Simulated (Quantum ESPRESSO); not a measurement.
# Simulated XPS, UPS and emission spectra of H6C2SO2, part 4 of 8

Wanted: projected DOS of H6C2SO2, weighted into photoemission and X-ray emission spectra, at several levels of theory.

Quantum ESPRESSO 7.5; DFT, PBE, plane waves, ultrasoft GBRV pseudopotentials, scalar-relativistic (the session's first sound run).

So far. Step 2 (The base run: self-consistent run): At this level the gap is 6.40 eV on the k-mesh of the self-consistent run, which can miss the band edges.

## 4. Projected DOS and spectra (continued)

Shapes are the site's partial DOS without matrix elements, which overweights lines from ligand s bands. Emission peaks, by row, the first 40 of 60 rows:

```tsv
line	energy (eV)	height (%)
S K-beta	-18.36	31.1
S K-beta	-12.86	31.08
S K-beta	-11.36	30.89
S K-beta	-5.314	100
S K-beta	-0.5139	7.47
S K-beta, E along x	-18.36	90.37
S K-beta, E along x	-4.964	53.05
S K-beta, E along x	-0.5139	15.95
S K-beta, E along y	-21.21	12.46
S K-beta, E along y	-12.91	80.07
S K-beta, E along y	-7.614	13.01
S K-beta, E along y	-5.214	103.3
S K-beta, E along z	-11.36	78.63
S K-beta, E along z	-5.464	165.7
S K-beta, E along z	-3.114	29.33
S L2,3	-21.21	100
S L2,3	-12.91	40.33
S L2,3	-7.664	79.41
S L2,3	-1.464	8.023
O K	-7.664	5.886
O K	-5.214	30.36
O K	-3.114	18.95
O K	-1.464	68.81
O K	-0.9139	71.93
O K	-0.4639	100
O K, E along x	-21.21	5.435
O K, E along x	-7.664	11.01
O K, E along x	-5.164	51.31
O K, E along x	-3.764	34.1
O K, E along x	-3.114	32.83
O K, E along x	-0.4639	105.7
O K, E along y	-4.914	27.41
O K, E along y	-3.164	13.82
O K, E along y	-1.464	160
O K, E along y	-0.5139	102.5
O K, E along z	-5.464	23.5
O K, E along z	-3.114	10.25
O K, E along z	-0.9139	168.1
O K, E along z	-0.2139	128.2
C K	-7.664	11.7
```

The spectra weight each projected shell by its atomic cross section (Dirac–Hartree–Slater) and angular factor, for linear light with the analyser at 0° from the polarisation. Broadening, on top of any smearing of the DOS itself: a Gaussian of 0.15 eV and a Lorentzian of 0.1 eV plus 0.05 times the binding energy (full widths). Curves are cut 10 eV under the photon energy, above any shell that the free atom's threshold puts out of reach, or at the lower edge of the window: 11.2 eV at 21.2 eV, 21.6 eV at 40.8 eV, 21.6 eV at 1486.7 eV and 21.6 eV at 9251.7 eV. Dipole terms alone, which is rough above 3 keV; no background, satellites or final-state effects.

How the area divides among the shells (%):

```tsv
shell	21.2 eV	40.8 eV	1486.7 eV	9251.7 eV
S 3s	0.0	0.9	16.1	32.3
S 3p	3.8	0.6	9.0	2.2
O 2s	0.0	6.0	55.5	54.7
O 2p	40.3	57.4	5.8	0.7
C 2s	0.8	5.7	12.8	10.0
C 2p	37.5	23.2	0.6	0.1
H 1s	17.5	6.2	0.3	0.1
```

## 5. The base run: bands

The bands are solved at chosen points on the fixed potential.

Contents of bands.in:

```
&control
  calculation = 'bands'
  prefix = 'pes'
  outdir = './tmp'
  pseudo_dir = './pp'
  verbosity = 'high'
/
&system
  ibrav = 0
  nat = 22
  ntyp = 4
  ecutwfc = 40.0
  ecutrho = 200.0
  occupations = 'smearing'
  nbnd = 72
  smearing = 'fd'
  degauss = 0.00147
/
&electrons
  conv_thr = 1.3e-07
  mixing_beta = 0.5
  electron_maxstep = 120
  diago_full_acc = .true.
/
ATOMIC_SPECIES
S 32.0600 s_pbe_v1.4.uspp.F.UPF
O 15.9990 o_pbe_v1.2.uspp.F.UPF
C 12.0110 c_pbe_v1.2.uspp.F.UPF
H 1.0080 h_pbe_v1.4.uspp.F.UPF
CELL_PARAMETERS angstrom
 3.564495000 -3.965970000 0.000000000
 3.564495000 3.965970000 0.000000000
 0.000000000 0.000000000 7.176580000
ATOMIC_POSITIONS crystal
S 0.144300000 0.855700000 0.750000000
S 0.855700000 0.144300000 0.250000000
O 0.778520000 0.877100000 0.250000000
O 0.221480000 0.122900000 0.750000000
O 0.877100000 0.778520000 0.750000000
O 0.122900000 0.221480000 0.250000000
C 0.718640000 0.281360000 0.057210000
C 0.281360000 0.718640000 0.557210000
C 0.281360000 0.718640000 0.942790000
C 0.718640000 0.281360000 0.442790000
H 0.486390000 0.765130000 0.936680000
H 0.513610000 0.234870000 0.436680000
H 0.765130000 0.486390000 0.063320000
H 0.234870000 0.513610000 0.563320000
H 0.513610000 0.234870000 0.063320000
H 0.486390000 0.765130000 0.563320000
H 0.234870000 0.513610000 0.936680000
H 0.765130000 0.486390000 0.436680000
H 0.795770000 0.204230000 0.933250000
H 0.204230000 0.795770000 0.433250000
H 0.204230000 0.795770000 0.066750000
H 0.795770000 0.204230000 0.566750000
K_POINTS crystal
58
 0.00000000 0.00000000 0.00000000 1
 -0.08333333 0.08333333 0.00000000 1
 -0.16666667 0.16666667 0.00000000 1
 -0.25000000 0.25000000 0.00000000 1
 -0.33333333 0.33333333 0.00000000 1
 -0.41666667 0.41666667 0.00000000 1
 ! [... 50 more points ...]
 0.00000000 0.50000000 0.41666667 1
 0.00000000 0.50000000 0.50000000 1
```

The run is started by

```sh
$ OMP_NUM_THREADS=1 mpirun -n 4 pw.x -nk 4 -in bands.in > bands.out
```

What it wrote:

```text
[banner, memory and clock lines left out]
Program PWSCF v.7.5 starts

          URL

     Atomic positions and unit cell read from directory:
     ./tmp/pes.save/

     Message from routine setup:
     using ibrav=0 with symmetry is DISCOURAGED, use correct ibrav instead

     G-vector sticks info

     bravais-lattice index     =            0
     lattice parameter (alat)  =      10.0768  a.u.
     unit-cell volume          =    1369.2778 (a.u.)^3
     number of atoms/cell      =           22
     number of atomic types    =            4
     number of electrons       =        64.00
     number of Kohn-Sham states=           72
     kinetic-energy cutoff     =      40.0000  Ry
     charge density cutoff     =     200.0000  Ry
     Exchange-correlation=  SLA  PW   PBX  PBC
                           (   1   4   3   4   0   0   0)

     celldm(1)=  10.076785  celldm(2)=   0.000000  celldm(3)=   0.000000
     celldm(4)=   0.000000  celldm(5)=   0.000000  celldm(6)=   0.000000

     crystal axes: (cart. coord. in units of alat)
               a(1) = (   0.668459  -0.743749   0.000000 )
               a(2) = (   0.668459   0.743749   0.000000 )
               a(3) = (   0.000000   0.000000   1.345843 )

     reciprocal axes: (cart. coord. in units 2 pi/alat)
               b(1) = (  0.747989 -0.672270  0.000000 )
               b(2) = (  0.747989  0.672270 -0.000000 )
               b(3) = ( -0.000000  0.000000  0.743029 )

     PseudoPot. # 1 for S  read from file:
     ./pp/s_pbe_v1.4.uspp.F.UPF
     Pseudo is Ultrasoft + core correction, Zval =  6.0
     Generated by new atomic code, or converted to UPF format
     Using radial grid of  907 points,  6 beta functions with:
                l(1) =   0
                l(2) =   0
                l(3) =   1
                l(4) =   1
                l(5) =   2
                l(6) =   2
     Q(r) pseudized with  8 coefficients,  rinner =    1.300   1.300   1.300
                                                       1.300   1.300

     PseudoPot. # 2 for O  read from file:
     ./pp/o_pbe_v1.2.uspp.F.UPF
     Pseudo is Ultrasoft + core correction, Zval =  6.0
     Generated by new atomic code, or converted to UPF format
     Using radial grid of  737 points,  5 beta functions with:
                l(1) =   0
                l(2) =   0
                l(3) =   1
                l(4) =   1
                l(5) =   2
     Q(r) pseudized with  8 coefficients,  rinner =    0.900   0.900   0.900
                                                       0.900   0.900

     PseudoPot. # 3 for C  read from file:
     ./pp/c_pbe_v1.2.uspp.F.UPF
     Pseudo is Ultrasoft + core correction, Zval =  4.0
     Generated by new atomic code, or converted to UPF format
     Using radial grid of  721 points,  4 beta functions with:
                l(1) =   0
                l(2) =   0
                l(3) =   1
                l(4) =   1
     Q(r) pseudized with  8 coefficients,  rinner =    1.100   1.100   1.100

     PseudoPot. # 4 for H  read from file:
     ./pp/h_pbe_v1.4.uspp.F.UPF
     Pseudo is Ultrasoft, Zval =  1.0
     Generated by new atomic code, or converted to UPF format
     Using radial grid of  615 points,  2 beta functions with:
                l(1) =   0
                l(2) =   0
     Q(r) pseudized with  8 coefficients,  rinner =    0.700

     atomic species   valence    mass     pseudopotential
     S                 6.00    32.06000     S ( 1.00)
     O                 6.00    15.99900     O ( 1.00)
     C                 4.00    12.01100     C ( 1.00)
     H                 1.00     1.00800     H ( 1.00)

      8 Sym. Ops., with inversion, found ( 4 have fractional translation)

                                    s                        frac. trans.

      isym =  1     identity

 cryst.   s( 1) = (     1          0          0      )
                  (     0          1          0      )
                  (     0          0          1      )

 cart.    s( 1) = (  1.0000000 -0.0000000  0.0000000 )
                  ( -0.0000000  1.0000000  0.0000000 )
                  (  0.0000000  0.0000000  1.0000000 )

      isym =  2     180 deg rotation - cart. axis [0,0,1]

 cryst.   s( 2) = (    -1          0          0      )    f =(  0.0000000 )
                  (     0         -1          0      )       (  0.0000000 )
                  (     0          0          1      )       (  0.5000000 )

 cart.    s( 2) = ( -1.0000000  0.0000000  0.0000000 )    f =(  0.0000000 )
                  (  0.0000000 -1.0000000  0.0000000 )       (  0.0000000 )
                  (  0.0000000  0.0000000  1.0000000 )       (  0.6729215 )

      isym =  3     180 deg rotation - cart. axis [0,1,0]

 cryst.   s( 3) = (     0         -1          0      )    f =(  0.0000000 )
                  (    -1          0          0      )       (  0.0000000 )
                  (     0          0         -1      )       (  0.5000000 )

 cart.    s( 3) = ( -1.0000000 -0.0000000  0.0000000 )    f =(  0.0000000 )
                  (  0.0000000  1.0000000  0.0000000 )       (  0.0000000 )
                  (  0.0000000  0.0000000 -1.0000000 )       (  0.6729215 )

      isym =  4     180 deg rotation - cart. axis [1,0,0]

 cryst.   s( 4) = (     0          1          0      )
                  (     1          0          0      )
                  (     0          0         -1      )

 cart.    s( 4) = (  1.0000000  0.0000000  0.0000000 )
                  ( -0.0000000 -1.0000000  0.0000000 )
                  (  0.0000000  0.0000000 -1.0000000 )

      isym =  5     inversion

 cryst.   s( 5) = (    -1          0          0      )
                  (     0         -1          0      )
                  (     0          0         -1      )

 cart.    s( 5) = ( -1.0000000  0.0000000  0.0000000 )
                  (  0.0000000 -1.0000000  0.0000000 )
                  (  0.0000000  0.0000000 -1.0000000 )

      isym =  6     inv. 180 deg rotation - cart. axis [0,0,1]

 cryst.   s( 6) = (     1          0          0      )    f =(  0.0000000 )
                  (     0          1          0      )       (  0.0000000 )
                  (     0          0         -1      )       (  0.5000000 )

 cart.    s( 6) = (  1.0000000 -0.0000000  0.0000000 )    f =(  0.0000000 )
                  ( -0.0000000  1.0000000  0.0000000 )       (  0.0000000 )
                  (  0.0000000  0.0000000 -1.0000000 )       (  0.6729215 )

      isym =  7     inv. 180 deg rotation - cart. axis [0,1,0]

 cryst.   s( 7) = (     0          1          0      )    f =( -0.0000000 )
                  (     1          0          0      )       (  0.0000000 )
                  (     0          0          1      )       (  0.5000000 )

[...]
k(    5) = (   0.0000000   0.4481800   0.0000000), wk =   0.0344828
        k(    6) = (  -0.0000000   0.5602250   0.0000000), wk =   0.0344828
        k(    7) = (   0.0000000   0.6722700   0.0000000), wk =   0.0344828
        k(    8) = (   0.0119810   0.6722700   0.0000000), wk =   0.0344828
        k(    9) = (   0.0239621   0.6722700   0.0000000), wk =   0.0344828
        k(   10) = (   0.0359431   0.6722700   0.0000000), wk =   0.0344828
        k(   11) = (   0.0479241   0.6722700   0.0000000), wk =   0.0344828
        k(   12) = (   0.0599052   0.6722700   0.0000000), wk =   0.0344828
        k(   13) = (   0.0718862   0.6722700   0.0000000), wk =   0.0344828
        k(   14) = (   0.6761026   0.0000000   0.0000000), wk =   0.0344828
        k(   15) = (   0.5634189  -0.0000000   0.0000000), wk =   0.0344828
        k(   16) = (   0.4507351   0.0000000   0.0000000), wk =   0.0344828
[...]
cryst. coord.
[...]
k(   51) = (   0.0000000   0.4166667   0.0000000), wk =   0.0344828
        k(   52) = (   0.0000000   0.5000000   0.0000000), wk =   0.0344828
        k(   53) = (   0.0000000   0.5000000   0.0833333), wk =   0.0344828
        k(   54) = (   0.0000000   0.5000000   0.1666667), wk =   0.0344828
        k(   55) = (   0.0000000   0.5000000   0.2500000), wk =   0.0344828
        k(   56) = (   0.0000000   0.5000000   0.3333333), wk =   0.0344828
        k(   57) = (   0.0000000   0.5000000   0.4166667), wk =   0.0344828
        k(   58) = (   0.0000000   0.5000000   0.5000000), wk =   0.0344828

     Dense  grid:    65423 G-vectors     FFT dimensions: (  45,  45,  64)

     Smooth grid:    46787 G-vectors     FFT dimensions: (  45,  45,  60)

     Dynamical RAM for                 wfc:       6.43 MB

     Dynamical RAM for     wfc (w. buffer):       6.43 MB

     Dynamical RAM for           str. fact:       3.99 MB

     Dynamical RAM for           local pot:       0.00 MB

     Dynamical RAM for          nlocal pot:      12.85 MB

     Dynamical RAM for                qrad:       4.54 MB

     Dynamical RAM for          rho,v,vnew:       5.96 MB

     Dynamical RAM for           G-vectors:       4.10 MB

     Dynamical RAM for          h,s,v(r/c):       0.95 MB

     Dynamical RAM for          <psi|beta>:       0.16 MB

     Dynamical RAM for                 psi:      12.85 MB

     Dynamical RAM for                hpsi:      12.85 MB

     Dynamical RAM for                spsi:      12.85 MB

     Dynamical RAM for      wfcinit/wfcrot:      12.97 MB

     Dynamical RAM for           addusdens:      50.16 MB

     Check: negative core charge=   -0.000001

     The potential is recalculated from file :
     ./tmp/pes.save/charge-density

     Starting wfcs are   52 randomized atomic wfcs +   20 random wfcs

     Band Structure Calculation
     Davidson diagonalization with overlap

     Computing kpt #:     1  of    15 on this pool

     Computing kpt #:     2  of    15 on this pool

     Computing kpt #:     3  of    15 on this pool

     Computing kpt #:     4  of    15 on this pool

     Computing kpt #:     5  of    15 on this pool

     Computing kpt #:     6  of    15 on this pool

     Computing kpt #:     7  of    15 on this pool

     Computing kpt #:     8  of    15 on this pool

     Computing kpt #:     9  of    15 on this pool
     c_bands:  1 eigenvalues not converged

     Computing kpt #:    10  of    15 on this pool
     c_bands:  1 eigenvalues not converged

     Computing kpt #:    11  of    15 on this pool

     Computing kpt #:    12  of    15 on this pool

     Computing kpt #:    13  of    15 on this pool

     Computing kpt #:    14  of    15 on this pool

     Computing kpt #:    15  of    15 on this pool

     ethr =  2.03E-10,  avg # of iterations = 55.8

     End of band structure calculation

          k = 0.0000 0.0000 0.0000 (  5853 PWs)   bands (ev):

   -21.3230 -21.2739 -18.4148 -18.3948 -12.8973 -12.8607 -11.6357 -11.1778
    -8.3722  -7.5693  -5.5176  -5.4827  -5.4335  -5.3683  -5.3354  -5.2661
    -3.8273  -3.8103  -3.5344  -3.2197  -3.1560  -3.1072  -2.8980  -2.6278
    -1.6196  -1.5849  -1.2534  -0.9825  -0.8978  -0.7815  -0.4096  -0.0591
     6.3420   6.8254   6.8488   7.0512   8.3244   8.4039   8.7459   8.7769
     8.9946   9.1771   9.4908   9.6372   9.9193  10.2159  10.8448  11.3724
    11.8547  12.3431  12.3495  12.9338  12.9831  13.0756  13.2339  13.2464
    13.3900  13.5697  14.2467  14.7436  14.9351  15.4948  16.5709  16.5846
    16.6083  16.6831  17.0147  17.3018  17.3580  17.8099  18.1139  18.5921

          k = 0.0000 0.1120 0.0000 (  5847 PWs)   bands (ev):

   -21.3214 -21.2734 -18.4162 -18.3953 -12.9334 -12.8464 -11.6217 -11.1887
    -8.3296  -7.5662  -5.5127  -5.5000  -5.4231  -5.3173  -5.3102  -5.2818
    -3.8923  -3.8641  -3.5017  -3.2724  -3.1359  -3.1341  -2.8809  -2.6615
    -1.6117  -1.5349  -1.3111  -0.9122  -0.8899  -0.7708  -0.4119  -0.0736
     6.4376   6.8016   6.9550   7.1047   8.1908   8.3546   8.7468   8.7836
     8.8190   9.3508   9.4773   9.6751   9.8703  10.2243  11.0177  11.2978
    11.8085  12.1822  12.3504  12.8368  12.9093  12.9839  13.2134  13.2975
[...]
k =-0.0000 0.2241 0.0000 (  5845 PWs)   bands (ev):

[...]
k = 0.0000 0.3361 0.0000 (  5849 PWs)   bands (ev):

[...]
k = 0.0000 0.4482 0.0000 (  5881 PWs)   bands (ev):

[...]
k =-0.0000 0.5602 0.0000 (  5883 PWs)   bands (ev):

[...]
k = 0.0000 0.6723 0.0000 (  5882 PWs)   bands (ev):

[...]
k = 0.0120 0.6723 0.0000 (  5882 PWs)   bands (ev):

[...]
k = 0.0240 0.6723 0.0000 (  5882 PWs)   bands (ev):

[...]
k = 0.0359 0.6723 0.0000 (  5880 PWs)   bands (ev):

[...]
k = 0.0479 0.6723 0.0000 (  5874 PWs)   bands (ev):

[...]
k = 0.0599 0.6723 0.0000 (  5876 PWs)   bands (ev):

[...]
k = 0.0719 0.6723 0.0000 (  5876 PWs)   bands (ev):

[...]
k = 0.6761 0.0000 0.0000 (  5876 PWs)   bands (ev):

[...]
k = 0.5634-0.0000 0.0000 (  5864 PWs)   bands (ev):

[...]
k = 0.4507 0.0000 0.0000 (  5866 PWs)   bands (ev):

[...]
k = 0.3381 0.0000 0.0000 (  5840 PWs)   bands (ev):

[...]
k = 0.2254 0.0000 0.0000 (  5839 PWs)   bands (ev):

[...]
k = 0.1127 0.0000 0.0000 (  5821 PWs)   bands (ev):

[...]
k = 0.5634-0.0000 0.3715 (  5848 PWs)   bands (ev):

[...]
k = 0.0000 0.6723 0.1858 (  5840 PWs)   bands (ev):

[...]
k = 0.0000 0.6723 0.1238 (  5858 PWs)   bands (ev):

[...]
k = 0.0000 0.6723 0.0619 (  5884 PWs)   bands (ev):

[...]
k = 0.0000 0.6723 0.0000 (  5882 PWs)   bands (ev):

[...]
k = 0.0000 0.0000 0.0000 (  5853 PWs)   bands (ev):

[...]
k = 0.0623 0.0560 0.0000 (  5831 PWs)   bands (ev):

[...]
k = 0.1247 0.1120 0.0000 (  5849 PWs)   bands (ev):

[...]
-8.2906  -7.5739  -5.5370  -5.4948  -5.3893  -5.3071  -5.3070  -5.2512
    -3.9106  -3.8119  -3.5588  -3.2289  -3.2226  -3.1177  -2.8877  -2.7727
    -1.6188  -1.5000  -1.3200  -0.9156  -0.8193  -0.7452  -0.4333  -0.0838
     6.5294   6.8286   6.9975   7.1435   8.1373   8.4077   8.7084   8.7301
     8.8206   9.3328   9.5880   9.6366   9.8451  10.4030  10.8204  11.3200
    11.4762  12.1561  12.2299  12.4128  12.9481  12.9643  13.2359  13.3661
    13.5397  13.9356  14.6914  14.7699  15.0074  15.4311  16.0590  16.4760
    16.8237  16.8419  17.0811  17.5075  17.7542  17.9266  18.1805  18.3683

          k = 0.1870 0.1681 0.0000 (  5838 PWs)   bands (ev):

[... further rows ...]
```

Wall time 2.1 min (4 MPI ranks of Arm Neoverse V2, shared host).

Numbers from this step:

- gap on the path: 6.401 eV
- least direct gap on the path: 6.401 eV
- valence top on path: 0 eV

The electronic bands at the labelled points (eV, zero at the valence-band maximum; v1 is the highest filled band, c1 the lowest empty one):

```tsv
point	v4	v3	v2	v1
Γ	-0.84	-0.72	-0.35	0.00
halfway	-0.64	-0.48	-0.36	-0.11
Y	-0.55	-0.35	-0.21	-0.16
halfway	-0.55	-0.35	-0.22	-0.16
C0	-0.55	-0.36	-0.23	-0.16
jump to Σ0	-0.55	-0.36	-0.23	-0.16
halfway	-0.56	-0.54	-0.47	-0.07
Γ	-0.84	-0.72	-0.35	0.00
halfway	-0.81	-0.63	-0.39	-0.17
Z	-0.52	-0.52	-0.50	-0.50
halfway	-0.55	-0.55	-0.30	-0.30
A0	-0.40	-0.40	-0.20	-0.20
jump to E0	-0.40	-0.40	-0.20	-0.20
halfway	-0.40	-0.40	-0.20	-0.20
T	-0.39	-0.39	-0.20	-0.20
halfway	-0.48	-0.35	-0.21	-0.18
Y	-0.55	-0.35	-0.21	-0.16
jump to Γ	-0.84	-0.72	-0.35	0.00
halfway	-0.65	-0.62	-0.40	-0.05
S	-0.52	-0.50	-0.29	-0.18
halfway	-0.53	-0.52	-0.27	-0.19
R	-0.54	-0.54	-0.22	-0.22
```

At this level the gap is 6.40 eV on the path.

(Part 4 of 8 ends here.)

[Logs are printed without paths, hosts, clocks, repeated set-up lines and the standing remarks that a program may print on its own settings, such as how far it seeks lower states.]

[Hosts, paths, dates, database ids (printed as entryN), source tags and the programs' standing remarks are cut or masked in the printed files.]

[Maps of the electrostatic potential energy from the unnamed code leave out the sawtooth potential of an applied field or a dipole correction, so their vacuum need not be flat; work functions include it.]

[Peak lists hold at most the 14 tallest peaks of each spectrum; further lines can be left out.]
